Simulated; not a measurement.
# Levels of theory for the phonons of Os (P6_3/mmc, 2 atoms in the cell), part 3 of 3

Wanted: the same phonon run on Os (P6_3/mmc, 2 atoms in the cell) at several levels of theory.

DFT PBEsol, scalar-relativistic, plane waves, PAW; PAW set soft_1 (the session's first sound run).

So far, highest optical mode at the zone centre (no LO-TO term) (cm⁻¹): step 4 (phonons at this level, cutoff 420 eV, spin none, PBEsol, PAW; PAW set soft_1) 225; step 6 (LDA, PAW; PAW set soft_1, cell volume -1.4 %) 229; step 8 (PBE, PAW; PAW set soft_1, cell volume +2.8 %) 216; step 10 (PBE+D3(BJ), PAW; PAW set soft_1) 226.

## (11) Relaxation at the next level, cutoff 500 eV, spin none

The meta-GGA r2SCAN uses the kinetic energy density and often gives cells nearer experiment than a GGA. The cell is relaxed at this level first, starting from the base cell; the level goes from PBEsol, PAW; PAW set soft_1 to r2SCAN, PAW; PAW set soft_1, with a cutoff of 500 eV.

This step: DFT r2SCAN, scalar-relativistic, plane waves, PAW; PAW set soft_1.

input.yaml reads:

```yaml
crystal:
  lattice:
    - [2.7278821794, 0.0, 0.0]
    - [-1.3639410897, 2.3624152659, 0.0]
    - [0.0, 0.0, 4.3111672218]
  atoms:
    - { symbol: Os, position: [0.3333333333, 0.6666666667, 0.25] }
    - { symbol: Os, position: [0.6666666667, 0.3333333333, 0.75] }
kpoints:
  mp_grid: { grid: [18, 18, 12] }
hamiltonian:
  xc: r2scan
  pseudopotentials: { kind: paw, paw: { folder: soft_1 } }
scf:
  occupations: { method: methfessel_paxton, width: 0.2 }
output:
  forces: true
  stress: true
  eigenvalues: true
relax:
  adjacent_minimum: "off"
  f_tol: 0.001
  max_steps: 60
  cell: { stress_tol: 0.01 }
```

Started as:

```console
> dft run input.yaml --threads 4 --pin off --max-ram 16384MiB --backend cpu --events-out ev --progress --plain --runs-dir out
```

Numbers of over 12 decimals in the logs are rounded to 6 here.

The program printed:

```text
[...]
Crystal: 2 atoms, lattice volume = 27.783 Å³
Basis set: ecut = 500 eV, 687 PW (Γ), exchange–correlation on 80×80×128 points (64 copies of the dense FFT grid, shifted against one another)
Bands: 20, of which v1, the nominal top of the filled ones, is band 16 counted from 1 (15 counted from 0)
Symmetry: 24 space group operations
[...]
k-points: 259 of 3888
[...]
k-point 258: bands = [... 12 lower, 22.1353, 22.1353, 24.3112, 24.3112, 27.4469, 27.4469, 34.3948, 34.3948]
--- Relaxed structure (4 steps of the walk, 3 accepted, 1 SCFs on fresh bases) ---
[...]
cell:  # Å, volume = 28.0414 Å³
    - [2.737500, 0.0, 0.0]
    - [-1.368750, 2.370744, 0.0]
    - [0.0, 0.0, 4.320763]
  atoms:
    - { symbol: Os, position: [0.333333, 0.666667, 0.25] }
    - { symbol: Os, position: [0.666667, 0.333333, 0.750000] }
[key lines of the parts left out:]
SCF converged after 6 iterations
Free energy (F): -22797.642872 eV
Fermi energy:    25.743810 eV
P = ⅓ Tr σ = -0.0026 GPa (-0.026 kbar)
```

It took 17 s on 4 threads of Arm Neoverse V2, shared host; peak memory 0.5 GiB; 67 s of CPU time.

The steps of the relaxation:

| step | energy less that of the first step (eV) | largest force component (eV/Å) | pressure (GPa) | volume (Å³) |
| --- | --- | --- | --- | --- |
| 1 | 0.0000 | 0.0000 | 4.03 | 27.78 |
| 2 | 0.0110 | 0.0000 | -7.88 | 28.59 |
| 3 | -0.0031 | 0.0000 | -0.15 | 28.05 |
| 4 | -0.0031 | 0.0000 | 0.00 | 28.04 |
| 5* | -0.0033 | 0.0000 | 0.00 | 28.04 |

Relaxation steps marked * repeat the geometry before them on a plane-wave basis chosen anew for their cell, so energy and pressure can jump there. Relaxation step 2 was tried and not accepted.

Forces are held to the 24 operations that the run works with; a distortion that breaks them can't arise in this run.

| conventional cell, symmetrised | before | after | change |
| --- | --- | --- | --- |
| a (Å) | 2.728 | 2.737 | +0.4 % |
| b (Å) | 2.728 | 2.737 | +0.4 % |
| c (Å) | 4.311 | 4.321 | +0.2 % |
| volume (Å³/atom) | 13.89 | 14.02 | +0.9 % |

The relaxed structure:

```xyz
2
Lattice="2.7375 0.0000 0.0000 -1.3687 2.3707 0.0000 0.0000 0.0000 4.3208" Properties=species:S:1:pos:R:3 pbc="T T T"
Os    0.0000    1.5805    1.0802
Os    1.3687    0.7902    3.2406
```

The volume is 14.02 Å³/atom, +0.9 % against the base level.

## (12) Phonons at this level, cutoff 500 eV, spin none

Phonons at this level's own cell.

input.yaml, the sections that differ from step 11:

```yaml
crystal:
  lattice:
    - [2.7374996366, 0.0, 0.0]
    - [-1.3687498183, 2.3707442281, 0.0]
    - [0.0, 0.0, 4.3207627158]
  atoms:
    - { symbol: Os, position: [0.3333333333, 0.6666666667, 0.25] }
    - { symbol: Os, position: [0.6666666667, 0.3333333333, 0.75] }
output:
  eigenvalues: true
phonons:
  method: dfpt
# kpoints, hamiltonian, scf: as in step 11
# relax: removed
```

The program printed:

```text
[...]
Crystal: 2 atoms, lattice volume = 28.041 Å³
Basis set: ecut = 500 eV, 687 PW (Γ), exchange–correlation on 100×100×160 points (125 copies of the dense FFT grid, shifted against one another)
Bands: 20, of which v1, the nominal top of the filled ones, is band 16 counted from 1 (15 counted from 0)
Symmetry: 24 space group operations
k-points: 1037 of 3888 (irreducible under 2 space group operations, time reversal used)
[...]
k-point 2: bands = [... 12 lower, 22.6516, 23.2194, 23.2194, 24.6064, 24.6064, 24.6692, 27.5285, 27.5285, ... 4 higher]
  k-point 1036: bands = [... 12 lower, 21.9344, 22.8686, 23.5713, 26.1281, 27.7950, 27.9619, 29.8749, 33.7543, ... 4 higher]
[...]
ASR residual: 3.617e-5 → 0.000e0 eV/Å²; symmetrization residual: 1.362e-8 eV/Å²
  ASR residual per site (eV/Å²): 3.62e-5 3.62e-5
  Γ frequencies (cm⁻¹): 0.00 0.00 0.00 166.44 166.44 222.96
[...]
[key lines of the parts left out:]
SCF converged after 9 iterations
Free energy (F): -22797.642872 eV
Fermi energy:    25.743810 eV
```

Wall time 1.8 min (4 threads); peak memory 2.2 GiB; 6.9 min of CPU time.

Patterns of degenerate modes are one choice out of their space. Modes at Γ:

| mode | frequency (cm⁻¹) | symmetry |
| --- | --- | --- |
| 1 | 0.0 | acoustic |
| 2 | 0.0 | acoustic |
| 3 | 0.0 | acoustic |
| 4 | 166.4 | E2g |
| 5 | 166.4 | E2g |
| 6 | 223.0 | B1g |

The highest optical mode at the zone centre (no LO-TO term) is 223.0 cm⁻¹, -2.3 cm⁻¹ against the base run, at a volume +0.9 % from the base. Acoustic zeros apart, the lowest mode solved is real, 166 cm⁻¹.

## (13) Relaxation at the next level, cutoff 420 eV, spin spin-orbit

PBE is the common GGA; it tends to give cells a little large. Spin-orbit coupling is switched on, since it can soften modes where heavy elements set the states near the gap or the Fermi level. The cell is relaxed at this level first, starting from the base cell; the level goes from PBEsol, PAW; PAW set soft_1 to PBE+SOC, PAW; PAW set soft_1. More than one thing changes, so a shift can't be laid on one alone.

This step: DFT PBE, spin-orbit coupling, plane waves, PAW; PAW set soft_1.

input.yaml reads:

```yaml
crystal:
  lattice:
    - [2.7278821794, 0.0, 0.0]
    - [-1.3639410897, 2.3624152659, 0.0]
    - [0.0, 0.0, 4.3111672218]
  atoms:
    - { symbol: Os, position: [0.3333333333, 0.6666666667, 0.25] }
    - { symbol: Os, position: [0.6666666667, 0.3333333333, 0.75] }
kpoints:
  mp_grid: { grid: [18, 18, 12] }
hamiltonian:
  xc: pbe
  pseudopotentials: { kind: paw_fr, paw: { folder: soft_1 } }
scf:
  occupations: { method: methfessel_paxton, width: 0.2 }
output:
  forces: true
  stress: true
  eigenvalues: true
magnetization:
  noncollinear: true
  spin_orbit: true
relax:
  adjacent_minimum: "off"
  f_tol: 0.001
  max_steps: 60
  cell: { stress_tol: 0.01 }
```

The program printed:

```text
[...]
non-collinear run that drives no moment, with spin-orbit: no starting moment large enough to seed its density (crystal.atoms[].spin), no starting occupations that ask for one, no magnetisation constraint and no magnetic field, so the semilocal B_xc is pinned to zero
Crystal: 2 atoms, lattice volume = 27.783 Å³
[...]
--- Relaxed structure (6 steps of the walk, 5 accepted, 2 SCFs on fresh bases) ---
[...]
cell:  # Å, volume = 28.5745 Å³
    - [2.755207, 0.0, 0.0]
    - [-1.377603, 2.386079, 0.0]
    - [0.0, 0.0, 4.346504]
  atoms:
    - { symbol: Os, position: [0.333333, 0.666667, 0.250000] }
    - { symbol: Os, position: [0.666667, 0.333333, 0.750000] }
[key lines of the parts left out:]
SCF converged after 5 iterations
Magnetization: |M| = 0.0000 μB,  M = (+0.0000, +0.0000, +0.0000) μB
Free energy (F): -22830.495625 eV
Fermi energy:    25.454542 eV
P = ⅓ Tr σ = -0.0001 GPa (-0.001 kbar)
```

It took 62 s on 4 threads; peak memory 0.76 GiB.

The volume is 14.29 Å³/atom, +2.8 % against the base level.

## (14) Phonons at this level, cutoff 420 eV, spin spin-orbit

Phonons at this level's own cell.

input.yaml, the sections that differ from step 13:

```yaml
crystal:
  lattice:
    - [2.7552066373, 0.0, 0.0]
    - [-1.3776033186, 2.3860789406, 0.0]
    - [0.0, 0.0, 4.3465036381]
  atoms:
    - { symbol: Os, position: [0.3333333333, 0.6666666667, 0.25] }
    - { symbol: Os, position: [0.6666666667, 0.3333333333, 0.75] }
output:
  eigenvalues: true
phonons:
  method: dfpt
# kpoints, hamiltonian, scf, magnetization: as in step 13
# relax: removed
```

The program printed:

```text
[...]
Crystal: 2 atoms, lattice volume = 28.575 Å³
Basis set: ecut = 420 eV, 573 PW (Γ), exchange–correlation on 40×40×60 points (8 copies of the dense FFT grid, shifted against one another)
Bands: 40, of which v1, the nominal top of the filled ones, is band 32 counted from 1 (31 counted from 0)
Symmetry: 24 space group operations + 24 with time reversal
[...]
k-point 2: bands = [... 28 lower, 23.3787, 23.3787, 24.2859, 24.2859, 24.3380, 24.3380, 24.6093, 24.6093, ... 12 higher]
  k-point 636: bands = [... 28 lower, 23.6271, 23.6271, 24.0721, 24.0721, 27.5916, 27.5916, 27.5928, 27.5928, ... 12 higher]
[...]
ASR residual: 1.225e-4 → 0.000e0 eV/Å²; symmetrization residual: 8.250e-10 eV/Å²
  ASR residual per site (eV/Å²): 1.23e-4 1.23e-4
  Γ frequencies (cm⁻¹): 0.00 0.00 0.00 160.25 160.25 215.15
[...]
[key lines of the parts left out:]
SCF converged after 8 iterations
Magnetization: |M| = 0.0000 μB,  M = (+0.0000, +0.0000, +0.0000) μB
Free energy (F): -22830.495625 eV
Fermi energy:    25.454542 eV
```

The job ended after 1.8 min (4 threads; peak memory 4 GiB).

Patterns of degenerate modes are one choice out of their space. Modes at Γ:

| mode | frequency (cm⁻¹) | symmetry |
| --- | --- | --- |
| 1 | 0.0 | acoustic |
| 2 | 0.0 | acoustic |
| 3 | 0.0 | acoustic |
| 4 | 160.2 | E2g |
| 5 | 160.2 | E2g |
| 6 | 215.2 | B1g |

The highest optical mode at the zone centre (no LO-TO term) is 215.2 cm⁻¹, -10.1 cm⁻¹ against the base run, at a volume +2.8 % from the base. Acoustic zeros apart, the lowest mode solved is real, 160 cm⁻¹.

## (15) The series together

Times are for 4 threads of Arm Neoverse V2, shared host. Results by setting:

| no. | level | highest optical mode at the zone centre (no LO-TO term) (cm⁻¹) | volume per atom (Å³) | lowest optical zone-centre mode (cm⁻¹) | time | memory (GiB) |
| --- | --- | --- | --- | --- | --- | --- |
| 1 | PBEsol, PAW; PAW set soft_1 | 225.2 | 13.89 | 166.3 | 18 s | 1.2 |
| 2 | LDA, PAW; PAW set soft_1 | 228.8 | 13.70 | 168.5 | 18 s | 1.2 |
| 3 | PBE, PAW; PAW set soft_1 | 215.7 | 14.28 | 160.8 | 21 s | 1.3 |
| 4 | PBE+D3(BJ), PAW; PAW set soft_1 | 226.4 | 14.01 | 165.1 | 20 s | 1.2 |
| 5 | r2SCAN, PAW; PAW set soft_1 | 223.0 | 14.02 | 166.4 | 1.8 min | 2.2 |
| 6 | PBE+SOC, PAW; PAW set soft_1 | 215.2 | 14.29 | 160.2 | 1.8 min | 4.0 |

## (16) The ladder

All rungs together, with their cost.

Cost is the CPU time of the rung's last relaxation and its phonon run. Ladder, by row:

| level | volume (Å³/atom) | gap on mesh (eV) | highest optical mode at Γ (cm⁻¹) | lowest solved mode, acoustic zeros apart (cm⁻¹) | highest frequency (cm⁻¹) | zero-point energy (eV/cell) | mean ε∞ | core-minutes |
| --- | --- | --- | --- | --- | --- | --- | --- | --- |
| PBEsol, PAW; PAW set soft_1 | 13.89 | 0 | 225.2 | 166.3 | – | – | – | 1.5 |
| LDA, PAW; PAW set soft_1 | 13.7 | 0 | 228.8 | 168.5 | – | – | – | 1.7 |
| PBE, PAW; PAW set soft_1 | 14.28 | 0 | 215.7 | 160.8 | – | – | – | 2 |
| PBE+D3(BJ), PAW; PAW set soft_1 | 14.01 | 0 | 226.4 | 165.1 | – | – | – | 1.7 |
| r2SCAN, PAW; PAW set soft_1 | 14.02 | 0 | 223 | 166.4 | – | – | – | 8 |
| PBE+SOC, PAW; PAW set soft_1 | 14.29 | 0 | 215.2 | 160.2 | – | – | – | 11 |

## (17) Summary of results

- highest optical mode at the zone centre (no LO-TO term), PBEsol, PAW; PAW set soft_1: 225 cm⁻¹
- highest optical mode at the zone centre (no LO-TO term), LDA, PAW; PAW set soft_1: 229 cm⁻¹
- highest optical mode at the zone centre (no LO-TO term), PBE, PAW; PAW set soft_1: 216 cm⁻¹
- highest optical mode at the zone centre (no LO-TO term), PBE+D3(BJ), PAW; PAW set soft_1: 226 cm⁻¹
- highest optical mode at the zone centre (no LO-TO term), r2SCAN, PAW; PAW set soft_1: 223 cm⁻¹
- highest optical mode at the zone centre (no LO-TO term), PBE+SOC, PAW; PAW set soft_1: 215 cm⁻¹

By the CPU time of the phonon run, the cheapest rung within 2 % of the dearest one (PBE+SOC, PAW; PAW set soft_1, 215 cm⁻¹) in this frequency is PBE, PAW; PAW set soft_1 (216 cm⁻¹). Cost alone does not say which rung is right; that takes a measurement or a higher method. Across the rungs the highest optical mode at the zone centre (no LO-TO term) spans 215 cm⁻¹ (PBE+SOC, PAW; PAW set soft_1) to 229 cm⁻¹ (LDA, PAW; PAW set soft_1), a spread of 6.1 % of the base value, while the cell spans 13.70 (LDA, PAW; PAW set soft_1) to 14.29 Å³/atom (PBE+SOC, PAW; PAW set soft_1). The phonon runs cost from 66 s (LDA, PAW; PAW set soft_1) to 6.9 min (PBE+SOC, PAW; PAW set soft_1) of CPU time. The lowest optical mode at Γ spans 160 cm⁻¹ (PBE+SOC, PAW; PAW set soft_1) to 169 cm⁻¹ (LDA, PAW; PAW set soft_1). With no gap, or one that is small against the smearing, the frequencies hang on the k mesh and the smearing, most of all near Kohn anomalies. The PAW files were made for PBE and serve the other functionals too. In the phonons the program treats the change of the C6 weights of the dispersion term with coordination only in part. These are harmonic frequencies at zero temperature: anharmonic shifts, linewidths and thermal expansion are left out.

[Logs are printed without paths, hosts, clocks, repeated set-up lines and the standing remarks that a program may print on its own settings, such as how far it seeks lower states.]

[Hosts, paths, dates, database ids (printed as entryN), source tags and the programs' standing remarks are cut or masked in the printed files.]
